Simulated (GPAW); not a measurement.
## Magnetic state of RbMnF3 from several starts

Aim: find out whether RbMnF3 carries moments, and which collinear order costs least.

Program: GPAW 26.7.0. Level of theory: PBE with U = 4 eV on Mn d; plane waves with GPAW's PAW setups, scalar-relativistic. Results are calculated unless marked as measured.

## Step 1: The structure

It takes space group Pm-3m (No. 221, cubic). Conventional cell: a = 4.232 Å, b = 4.232 Å, c = 4.232 Å, α = 90.00°, β = 90.00°, γ = 90.00°. Nearest to Rb lie 12 F at 2.99 Å. Nearest to Mn lie 6 F at 2.12 Å. Nearest to F lie 2 Mn at 2.12 Å and 4 Rb at 2.99 Å. Farther neighbours and most contacts between anions are not listed.

The cell comes from a database of computed structures and need not be the stable phase.

## Step 2: Run 1 (ferro +)

The parallel start comes first: it fits the smallest cell, keeps the most symmetry and shows whether parallel moments form. A Hubbard U of customary size acts on the open shell; it was not fitted to this crystal.

order1.py

```python
import json
import numpy as np
from ase import Atoms
from ase.parallel import paropen, parprint
from gpaw import GPAW

atoms = Atoms(['Rb', 'Mn', 'F', 'F', 'F'],
    cell=[[4.23247214, 0.0, 0.0],
         [0.0, 4.23247214, 0.0],
         [0.0, 0.0, 4.23247214]],
    scaled_positions=[[0.0, 0.0, 0.0],
         [0.5, 0.5, 0.5],
         [0.5, 0.0, 0.5],
         [0.5, 0.5, 0.0],
         [0.0, 0.5, 0.5]],
    pbc=True,
    magmoms=[0.0, 4.5, 0.0, 0.0, 0.0])
atoms.calc = GPAW(mode={'name': 'pw', 'ecut': 700},
    xc='PBE',
    kpts={'size': (6, 6, 6), 'gamma': True},
    occupations={'name': 'fermi-dirac', 'width': 0.05},
    convergence={'density': 1e-05, 'energy': 1e-05},
    maxiter=200,
    setups={'Mn': ':d,4.0'},
    symmetry={'tolerance': 1e-4},
    txt='order1.txt')
e = atoms.get_potential_energy(force_consistent=True)
res = {'free_energy': e, 'energy_sigma0': atoms.get_potential_energy(), 'fermi_energy': atoms.calc.get_fermi_level()}
res['moments'] = atoms.get_magnetic_moments().tolist()
res['total'] = atoms.get_magnetic_moment()
parprint('site moments (muB):', np.round(res['moments'], 3))
parprint(f"total moment: {res['total']:.3f} muB")
parprint(f'free energy: {e:.6f} eV')
atoms.calc.write('order1.gpw')
with paropen('results.json', 'w') as f:
    json.dump(res, f)
```

Command:

```console
OMP_NUM_THREADS=1 mpirun -n 4 gpaw python order1.py > order1.log
```

Numbers of over 12 decimals in the logs are rounded to 6 here.

Log:

```text
site moments (muB): [0.    4.582 0.042 0.042 0.042]
total moment: 5.000 muB
free energy: -28.463858 eV

--- order1.txt ---
Input parameters:
  mode=PW(ecut=700),
  convergence={'density': 1e-05, 'energy': 1e-05},
  kpts=MonkhorstPack(size=(6, 6, 6), gamma=True),
  maxiter=200,
  occupations=Occupations(name='fermi-dirac', width=0.05),
  setups={'Mn': ':d,4.0'},
  symmetry=Symmetry(tolerance=0.0001),
  xc=XC(name='PBE')

Diagonalizing LCAO Hamiltonian
Converting LCAO to pw mode
    .---------.
   /|         |
  / |         |
 *  |         |
 |F |  Mn     |
 |  .---------.
 | /  F      /
 |/    F    /
 Rb--------*

Atoms  # Å, Bohr magnetons
|   | symbol |        x |        y |        z |    initial magnetic moments |
|---|--------|----------|----------|----------|-----------------------------|
| 0 |     Rb | 0.000000 | 0.000000 | 0.000000 | ( 0.0000,  0.0000,  0.0000) |
| 1 |     Mn | 2.116236 | 2.116236 | 2.116236 | ( 0.0000,  0.0000,  4.5000) |
| 2 |      F | 2.116236 | 0.000000 | 2.116236 | ( 0.0000,  0.0000,  0.0000) |
| 3 |      F | 2.116236 | 2.116236 | 0.000000 | ( 0.0000,  0.0000,  0.0000) |
| 4 |      F | 0.000000 | 2.116236 | 2.116236 | ( 0.0000,  0.0000,  0.0000) |

Unit cell  # Å
| periodic |        x |        y |        z |  lengths |    angles |
|----------|----------|----------|----------|----------|-----------|
|      yes | 4.232472 | 0.000000 | 0.000000 | 4.232472 | 90.000000 |
|      yes | 0.000000 | 4.232472 | 0.000000 | 4.232472 | 90.000000 |
|      yes | 0.000000 | 0.000000 | 4.232472 | 4.232472 | 90.000000 |

Number of symmetries: 48

BZ-sampling:
  Number of BZ points: 216
  Number of IBZ points: 20

  Monkhorst-Pack size: [6, 6, 6]
  Monkhorst-Pack shift: [0.083333, 0.083333, 0.083333]

K-points  # in reciprocal-cell coordinates
|     |                                coordinates |     weight |
|-----|--------------------------------------------|------------|
|   0 | (  0.00000000,   0.00000000,   0.00000000) | 0.00462963 |
|   1 | (  0.16666667,   0.00000000,   0.00000000) | 0.02777778 |
|   2 | (  0.16666667,   0.16666667,   0.00000000) | 0.05555556 |
|   3 | (  0.16666667,   0.16666667,   0.16666667) | 0.03703704 |
|   4 | (  0.33333333,   0.00000000,   0.00000000) | 0.02777778 |
|   5 | (  0.33333333,   0.16666667,   0.00000000) | 0.11111111 |
|   6 | (  0.33333333,   0.16666667,   0.16666667) | 0.11111111 |
|   7 | (  0.33333333,   0.33333333,   0.00000000) | 0.05555556 |
|   8 | (  0.33333333,   0.33333333,   0.16666667) | 0.11111111 |
|   9 | (  0.33333333,   0.33333333,   0.33333333) | 0.03703704 |
| ... |                                            |            |
|  19 | (  0.50000000,   0.50000000,   0.50000000) | 0.00462963 |

Plane wave coefficients: 3218
Cutoff: 700.0 eV

Spin-components: 2 (collinear spins)
Bands:           30
Projectors:      26
Spin-degeneracy: 1
Datatype:        complex128

Parallelization:
  kpt:    4
  domain: 1
  band:   1

Density:
  Valence electrons: 45.0
  Components: 2
  Grid points: [27 27 27]
  Charge: 0.0  # |e|

Potential:
  Grid points: [27 27 27]

species:
  Rb:
    name:    Rubidium
    Z:       37.0
    valence: 9
    core:    28
    charge:  0.0  # [|e|]
    compensation charges:
      type: gauss
      rc: 0.38  # [Å]
      lmax: 2
    cutoffs:
      filter: 2.43  # [Å]
      core: 1.99  # [Å]
    projectors
    | kind |    occ | energy [eV] | rcut [Å] |
    |------|--------|-------------|----------|
    |   4s |  2.000 |     -31.879 |    1.376 |
    |   5s |  1.000 |      -2.231 |    1.376 |
    |   4p |  6.000 |     -15.966 |    1.270 |
    |    p |        |      11.245 |    1.270 |
    |    d |        |       0.000 |    1.217 |

    Using partial waves for Rb as LCAO basis

  Mn:
    name:    Manganese
    Z:       25.0
    valence: 15
    core:    10
    charge:  0.0  # [|e|]
    Hubbard: {U: 4.0,  # eV
              l: 2,
              scale: True}
    compensation charges:
      type: gauss
      rc: 0.38  # [Å]
      lmax: 2
    cutoffs:
      filter: 2.14  # [Å]
      core: 0.86  # [Å]
    projectors
    | kind |    occ | energy [eV] | rcut [Å] |
    |------|--------|-------------|----------|
    |   3s |  2.000 |     -85.859 |    1.275 |
    |   4s |  2.000 |      -5.106 |    1.275 |
    |   3p |  6.000 |     -54.597 |    1.281 |
    |   4p |  0.000 |      -1.371 |    1.281 |
    |   3d |  5.000 |      -6.771 |    1.138 |
    |    d |        |      20.441 |    1.138 |

    Using partial waves for Mn as LCAO basis

  F:
    name:    Fluorine
    Z:       9.0
    valence: 7
    core:    2
    charge:  0.0  # [|e|]
    compensation charges:
      type: gauss
      rc: 0.20  # [Å]
      lmax: 2
    cutoffs:
      filter: 1.14  # [Å]
      core: 0.74  # [Å]
    projectors
    | kind |    occ | energy [eV] | rcut [Å] |
    |------|--------|-------------|----------|
    |   2s |  2.000 |     -29.898 |    0.635 |
    |   2p |  5.000 |     -11.110 |    0.635 |
    |    s |        |      -2.687 |    0.635 |
    |    p |        |      16.102 |    0.635 |
    |    d |        |       0.000 |    0.635 |

    Using partial waves for F as LCAO basis

Reference energy: -120759.682852  # eV

eigensolver:
  PPCG
  Converge bands: occupied
  niter=2

density mixing:
  MSR1-Mixer
  Pratt-step length: 0.05
  Maximum mixing coefficient: 0.75
  Old densities: 10
  SVD Regularization: 0.005
  Good broyden scale: 1.0
  Trust region scale: 1.0
  Backstep threshold: 4.0
  History deletion threshold: 6.0
  Fourier metric: weight=20.0, sigma=0.015

occupation numbers:
  Fermi-Dirac:
    width: 0.0500  # eV

poisson solver:
  ecut: 5600.0  # eV

xc functional:
  name: PBE with 2 nearest neighbor stencil

convergence criteria:
- Maximum integral of absolute [dens]ity change: 1e-05 electrons / valence electron
- Maximum [total energy] change in last 3 cyles: 1e-05 eV / valence electron
- Maximum integral of absolute [eigenst]ate change: 4e-08 eV^2 / valence electron
maximum number of iterations: 200

SCF iterations
|iter     |      energy | eigst |  dens |  magmom |
|---------|-------------|-------|-------|---------|
|iter:   1|       0s |  -29.608789 | -0.19 |       |  +4.5116|
|iter:   2|       2s |  -29.277447 | -1.88 | -1.06 |  +4.5360|
|iter:   3|       4s |  -28.398439 | -0.62 | -1.10 |  +4.8053|
|iter:   4|       6s |  -28.448646 | -2.77 | -1.61 |  +4.9141|
|iter:   5|       8s |  -28.463143 | -2.88 | -1.96 |  +4.9898|
|iter:   6|       9s |  -28.463802 | -4.49 | -2.65 |  +5.0001|
|iter:   7|      11s |  -28.463852 | -5.15 | -3.14 |  +5.0000|
|iter:   8|      13s |  -28.463858c| -6.47 | -3.74 |  +5.0002|
|iter:   9|      15s |  -28.463858c| -7.59c| -4.42 |  +5.0001|
|iter:  10|      16s |  -28.463858c| -7.64c| -4.86 |  +5.0000|
|iter:  11|      17s |  -28.463858c| -8.33c| -5.67c|  +5.0000|

Converged in 11 steps
Energy contributions relative to reference atoms: (reference = -120759.682852)

Energy contributions:
  Kinetic:          53.965155
  Coulomb:         -47.063459
  Zero:              0.449409
  External:          0.000000
  Xc:              -35.814963
  Entropy:          -0.000000
  Spinorbit:         0.000000
  ----------------------------
  Free energy:     -28.463858
  Extrapolated:    -28.463858

dipole moment: (-28.832611, -28.832611, -28.832611)  # |e|*Ang

Total magnetic moment: (0.000000, 0.000000, 4.999993)

Local magnetic moments
|        x |        y |        z |
|----------|----------|----------|
| 0.000000 | 0.000000 | 0.000467 |  # Rb   0
| 0.000000 | 0.000000 | 4.582014 |  # Mn   1
| 0.000000 | 0.000000 | 0.042470 |  # F    2
| 0.000000 | 0.000000 | 0.042470 |  # F    3
| 0.000000 | 0.000000 | 0.042470 |  # F    4

Fermi level: 4.736
Eigenvalues  # (at kpt = [0.000, 0.000, 0.000])
| band index |      eig [eV] | occ [0-1] |      eig [eV] | occ [0-1] |
|------------|---------------|-----------|---------------|-----------|
|          0 |       -76.033 |     1.000 |       -70.820 |     1.000 |
|        ... |               |           |               |           |
|         15 |        -0.120 |     1.000 |        -0.040 |     1.000 |
|         16 |        -0.120 |     1.000 |        -0.040 |     1.000 |
|         17 |         0.138 |     1.000 |         0.221 |     1.000 |
|         18 |         0.138 |     1.000 |         0.221 |     1.000 |
|         19 |         0.138 |     1.000 |         0.221 |     1.000 |
|         20 |         0.528 |     1.000 |         7.236 |     0.000 |
|         21 |         0.528 |     1.000 |         8.629 |     0.000 |
|         22 |         0.528 |     1.000 |         8.629 |     0.000 |
|         23 |         0.924 |     1.000 |         8.629 |     0.000 |
|         24 |         0.924 |     1.000 |         9.355 |     0.000 |
|         25 |         6.559 |     0.000 |         9.355 |     0.000 |
|         26 |        12.941 |     0.000 |        10.360 |     0.000 |
|         27 |        12.946 |     0.000 |        10.360 |     0.000 |
|         28 |        12.946 |     0.000 |        13.462 |     0.000 |
|         29 |        12.946 |     0.000 |        14.340 |     0.000 |

Gap: 2.903 eV
Transition (v -> c):
  (s=0, k=19, n=24, [0.50, 0.50, 0.50]) -> (s=0, k=0, n=25, [0.00, 0.00, 0.00])
Direct/indirect transitions are different
Direct gap: 5.527 eV
Transition at: (s=0, k=1, n=24, [0.17, 0.00, 0.00])
```

Run time: 23 s. Hardware: 4 MPI ranks of Arm Neoverse V1, shared host; peak memory 0.89 GiB.

Spin moment in the augmentation sphere by atom:

| atom | spin moment in the augmentation sphere (μB) |
| --- | --- |
| Rb1 | 0.00 |
| Mn2 | 4.58 |
| F3 | 0.04 |
| F4 | 0.04 |
| F5 | 0.04 |

Read from the output:

* magnetization: 5.000 μB
* final state: ferromagnetic

After 11 cycles the largest moment stands at 4.58 μB.

## Step 3: Start 2: antiferro q=(0,0,1/2) +-

An opposed order shows whether the pairs that it reverses prefer unlike signs.

This order needs a doubled cell of 10 atoms. Its mesh is chosen so that both cells sample the same points.

order2.py

```python
import json
import numpy as np
from ase import Atoms
from ase.parallel import paropen, parprint
from gpaw import GPAW

atoms = Atoms(['Rb', 'Rb', 'Mn', 'Mn', 'F', 'F', 'F', 'F', 'F', 'F'],
    cell=[[4.23247214, 0.0, 0.0],
         [0.0, 4.23247214, 0.0],
         [0.0, 0.0, 8.46494428]],
    scaled_positions=[[0.0, 0.0, 0.0],
         [0.0, 0.0, 0.5],
         [0.5, 0.5, 0.25],
         [0.5, 0.5, 0.75],
         [0.5, 0.0, 0.25],
         [0.5, 0.0, 0.75],
         [0.5, 0.5, 0.0],
         [0.5, 0.5, 0.5],
         [0.0, 0.5, 0.25],
         [0.0, 0.5, 0.75]],
    pbc=True,
    magmoms=[0.0, 0.0, 4.5, -4.5, 0.0, 0.0, 0.0, 0.0, 0.0, 0.0])
atoms.calc = GPAW(mode={'name': 'pw', 'ecut': 700},
    xc='PBE',
    kpts={'size': (6, 6, 3), 'gamma': True},
    occupations={'name': 'fermi-dirac', 'width': 0.05},
    convergence={'density': 1e-05, 'energy': 1e-05},
    maxiter=200,
    setups={'Mn': ':d,4.0'},
    symmetry={'tolerance': 1e-4},
    txt='order2.txt')
e = atoms.get_potential_energy(force_consistent=True)
res = {'free_energy': e, 'energy_sigma0': atoms.get_potential_energy(), 'fermi_energy': atoms.calc.get_fermi_level()}
res['moments'] = atoms.get_magnetic_moments().tolist()
res['total'] = atoms.get_magnetic_moment()
parprint('site moments (muB):', np.round(res['moments'], 3))
parprint(f"total moment: {res['total']:.3f} muB")
parprint(f'free energy: {e:.6f} eV')
atoms.calc.write('order2.gpw')
with paropen('results.json', 'w') as f:
    json.dump(res, f)
```

Command:

```console
OMP_NUM_THREADS=1 mpirun -n 4 gpaw python order2.py > order2.log
```

Log:

```text
site moments (muB): [ 0.     0.     4.571 -4.571  0.041 -0.041 -0.     0.     0.041 -0.041]
total moment: 0.000 muB
free energy: -56.945623 eV

--- order2.txt ---
Input parameters:
  mode=PW(ecut=700),
  convergence={'density': 1e-05, 'energy': 1e-05},
  kpts=MonkhorstPack(size=(6, 6, 3), gamma=True),
  maxiter=200,
  occupations=Occupations(name='fermi-dirac', width=0.05),
  setups={'Mn': ':d,4.0'},
  symmetry=Symmetry(tolerance=0.0001),
  xc=XC(name='PBE')

Diagonalizing LCAO Hamiltonian
Converting LCAO to pw mode
    .---------.
   /|         |
  / |         |
 *  |         |
 |F |  Mn     |
 |  |         |
 |  | F       |
 |  |  F      |
 Rb |         |
 |F |  Mn     |
 |  .-F-------.
 | /         /
 |/    F    /
 Rb--------*

Atoms  # Å, Bohr magnetons
|   | symbol |        x |        y |        z |    initial magnetic moments |
|---|--------|----------|----------|----------|-----------------------------|
| 0 |     Rb | 0.000000 | 0.000000 | 0.000000 | ( 0.0000,  0.0000,  0.0000) |
| 1 |     Rb | 0.000000 | 0.000000 | 4.232472 | ( 0.0000,  0.0000,  0.0000) |
| 2 |     Mn | 2.116236 | 2.116236 | 2.116236 | ( 0.0000,  0.0000,  4.5000) |
| 3 |     Mn | 2.116236 | 2.116236 | 6.348708 | ( 0.0000,  0.0000, -4.5000) |
| 4 |      F | 2.116236 | 0.000000 | 2.116236 | ( 0.0000,  0.0000,  0.0000) |
| 5 |      F | 2.116236 | 0.000000 | 6.348708 | ( 0.0000,  0.0000,  0.0000) |
| 6 |      F | 2.116236 | 2.116236 | 0.000000 | ( 0.0000,  0.0000,  0.0000) |
| 7 |      F | 2.116236 | 2.116236 | 4.232472 | ( 0.0000,  0.0000,  0.0000) |
| 8 |      F | 0.000000 | 2.116236 | 2.116236 | ( 0.0000,  0.0000,  0.0000) |
| 9 |      F | 0.000000 | 2.116236 | 6.348708 | ( 0.0000,  0.0000,  0.0000) |

Unit cell  # Å
| periodic |        x |        y |        z |  lengths |    angles |
|----------|----------|----------|----------|----------|-----------|
|      yes | 4.232472 | 0.000000 | 0.000000 | 4.232472 | 90.000000 |
|      yes | 0.000000 | 4.232472 | 0.000000 | 4.232472 | 90.000000 |
|      yes | 0.000000 | 0.000000 | 8.464944 | 8.464944 | 90.000000 |

Number of symmetries: 8

BZ-sampling:
  Number of BZ points: 108
  Number of IBZ points: 20

  Monkhorst-Pack size: [6, 6, 3]
  Monkhorst-Pack shift: [0.083333, 0.083333, 0.0]

Plane wave coefficients: 6410
Cutoff: 700.0 eV

Spin-components: 2 (collinear spins)
Bands:           58
Projectors:      52
Spin-degeneracy: 1
Datatype:        complex128

Parallelization:
  kpt:    4
  domain: 1
  band:   1

Density:
  Valence electrons: 90.0
  Components: 2
  Grid points: [27 27 54]
  Charge: 0.0  # |e|

Potential:
  Grid points: [27 27 54]

[... setups left out ...]
Reference energy: -241519.365703  # eV

eigensolver:
  PPCG
  Converge bands: occupied
  niter=2

density mixing:
  MSR1-Mixer
  Pratt-step length: 0.05
  Maximum mixing coefficient: 0.75
  Old densities: 10
  SVD Regularization: 0.005
  Good broyden scale: 1.0
  Trust region scale: 1.0
  Backstep threshold: 4.0
  History deletion threshold: 6.0
  Fourier metric: weight=20.0, sigma=0.015

occupation numbers:
  Fermi-Dirac:
    width: 0.0500  # eV

poisson solver:
  ecut: 5600.0  # eV

xc functional:
  name: PBE with 2 nearest neighbor stencil

convergence criteria:
- Maximum integral of absolute [dens]ity change: 1e-05 electrons / valence electron
- Maximum [total energy] change in last 3 cyles: 1e-05 eV / valence electron
- Maximum integral of absolute [eigenst]ate change: 4e-08 eV^2 / valence electron
maximum number of iterations: 200

SCF iterations
|iter     |      energy | eigst |  dens |  magmom |
|---------|-------------|-------|-------|---------|
|iter:   1|       0s |  -59.189033 | +0.10 |       |  +0.0000|
|iter:   2|       8s |  -58.557596 | -1.30 | -1.06 |  -0.0000|
|iter:   3|      16s |  -56.801174 | -0.46 | -1.10 |  -0.0000|
|iter:   4|      23s |  -56.911398 | -1.75 | -1.58 |  +0.0000|
|iter:   5|      31s |  -56.944163 | -2.49 | -1.97 |  +0.0000|
|iter:   6|      39s |  -56.945544 | -3.67 | -2.66 |  -0.0000|
|iter:   7|      46s |  -56.945616 | -4.74 | -3.21 |  -0.0000|
|iter:   8|      54s |  -56.945621c| -5.44 | -3.62 |  -0.0000|
|iter:   9|      62s |  -56.945623c| -6.64 | -4.14 |  +0.0000|
|iter:  10|      70s |  -56.945623c| -7.39 | -4.62 |  -0.0000|
|iter:  11|      73s |  -56.945623c| -7.99c| -5.28c|  +0.0000|

Converged in 11 steps
Energy contributions relative to reference atoms: (reference = -241519.365703)

Energy contributions:
  Kinetic:         107.607750
  Coulomb:         -93.898940
  Zero:              0.899810
  External:          0.000000
  Xc:              -71.554244
  Entropy:          -0.000000
  Spinorbit:         0.000000
  ----------------------------
  Free energy:     -56.945623
  Extrapolated:    -56.945623

dipole moment: (-57.665281, -57.665281, -57.666457)  # |e|*Ang

Total magnetic moment: (0.000000, 0.000000, 0.000000)

Local magnetic moments
|        x |        y |         z |
|----------|----------|-----------|
| 0.000000 | 0.000000 |  0.000000 |  # Rb   0
| 0.000000 | 0.000000 |  0.000000 |  # Rb   1
| 0.000000 | 0.000000 |  4.571095 |  # Mn   2
| 0.000000 | 0.000000 | -4.571095 |  # Mn   3
| 0.000000 | 0.000000 |  0.041364 |  # F    4
| 0.000000 | 0.000000 | -0.041364 |  # F    5
| 0.000000 | 0.000000 | -0.000000 |  # F    6
| 0.000000 | 0.000000 |  0.000000 |  # F    7
| 0.000000 | 0.000000 |  0.041364 |  # F    8
| 0.000000 | 0.000000 | -0.041364 |  # F    9

Fermi level: 4.730
Eigenvalues  # (at kpt = [0.000, 0.000, 0.000])
| band index |      eig [eV] | occ [0-1] |      eig [eV] | occ [0-1] |
|------------|---------------|-----------|---------------|-----------|
|          0 |       -76.020 |     1.000 |       -76.020 |     1.000 |
|        ... |               |           |               |           |
|         37 |         0.178 |     1.000 |         0.178 |     1.000 |
|         38 |         0.181 |     1.000 |         0.181 |     1.000 |
|         39 |         0.181 |     1.000 |         0.181 |     1.000 |
|         40 |         0.544 |     1.000 |         0.544 |     1.000 |
|         41 |         0.935 |     1.000 |         0.935 |     1.000 |
|         42 |         1.074 |     1.000 |         1.074 |     1.000 |
|         43 |         1.074 |     1.000 |         1.074 |     1.000 |
|         44 |         1.784 |     1.000 |         1.784 |     1.000 |
|         45 |         6.862 |     0.000 |         6.862 |     0.000 |
|         46 |         8.715 |     0.000 |         8.715 |     0.000 |
|         47 |         8.946 |     0.000 |         8.946 |     0.000 |
|         48 |         8.946 |     0.000 |         8.946 |     0.000 |
|         49 |         9.179 |     0.000 |         9.179 |     0.000 |
|         50 |         9.462 |     0.000 |         9.462 |     0.000 |
|         51 |         9.809 |     0.000 |         9.809 |     0.000 |
|         52 |        10.079 |     0.000 |        10.079 |     0.000 |
|        ... |               |           |               |           |
|         57 |        13.571 |     0.000 |        13.571 |     0.000 |

Gap: 3.200 eV
Transition (v -> c):
  (s=1, k=18, n=44, [0.50, 0.50, 0.00]) -> (s=0, k=0, n=45, [0.00, 0.00, 0.00])
Direct/indirect transitions are different
Direct gap: 5.077 eV
Transition at: (s=1->0, k=0, n=44, [0.00, 0.00, 0.00])
```

Wall time 87 s (4 MPI ranks); peak memory 1.4 GiB; 5.8 min of CPU time.

Spin moment in the augmentation sphere by atom:

| atom | spin moment in the augmentation sphere (μB) |
| --- | --- |
| Rb1 | 0.00 |
| Rb2 | 0.00 |
| Mn3 | 4.57 |
| Mn4 | -4.57 |
| F5 | 0.04 |
| F6 | -0.04 |
| F7 | 0.00 |
| F8 | 0.00 |
| F9 | 0.04 |
| F10 | -0.04 |

Numbers from this step:

```
magnetization : 0 μB
final state   : antiferromagnetic
```

It lies 8.95 meV a seeded atom under the first start, and its largest moment is 4.57 μB against 4.58 μB.

(Continued in part 2 of 2.)

[Logs and program files are shortened in this print: banners, set-up blocks, solver, clock and traceback lines can be left out without a mark of their own.]

[Logs are printed without paths, hosts, clocks, repeated set-up lines and the standing remarks that a program may print on its own settings, such as how far it seeks lower states.]

[Hosts, paths, dates, database ids (printed as entryN), source tags and the programs' standing remarks are cut or masked in the printed files.]

[Where a cell is said to come from a database of computed structures, the database is the Materials Project.]
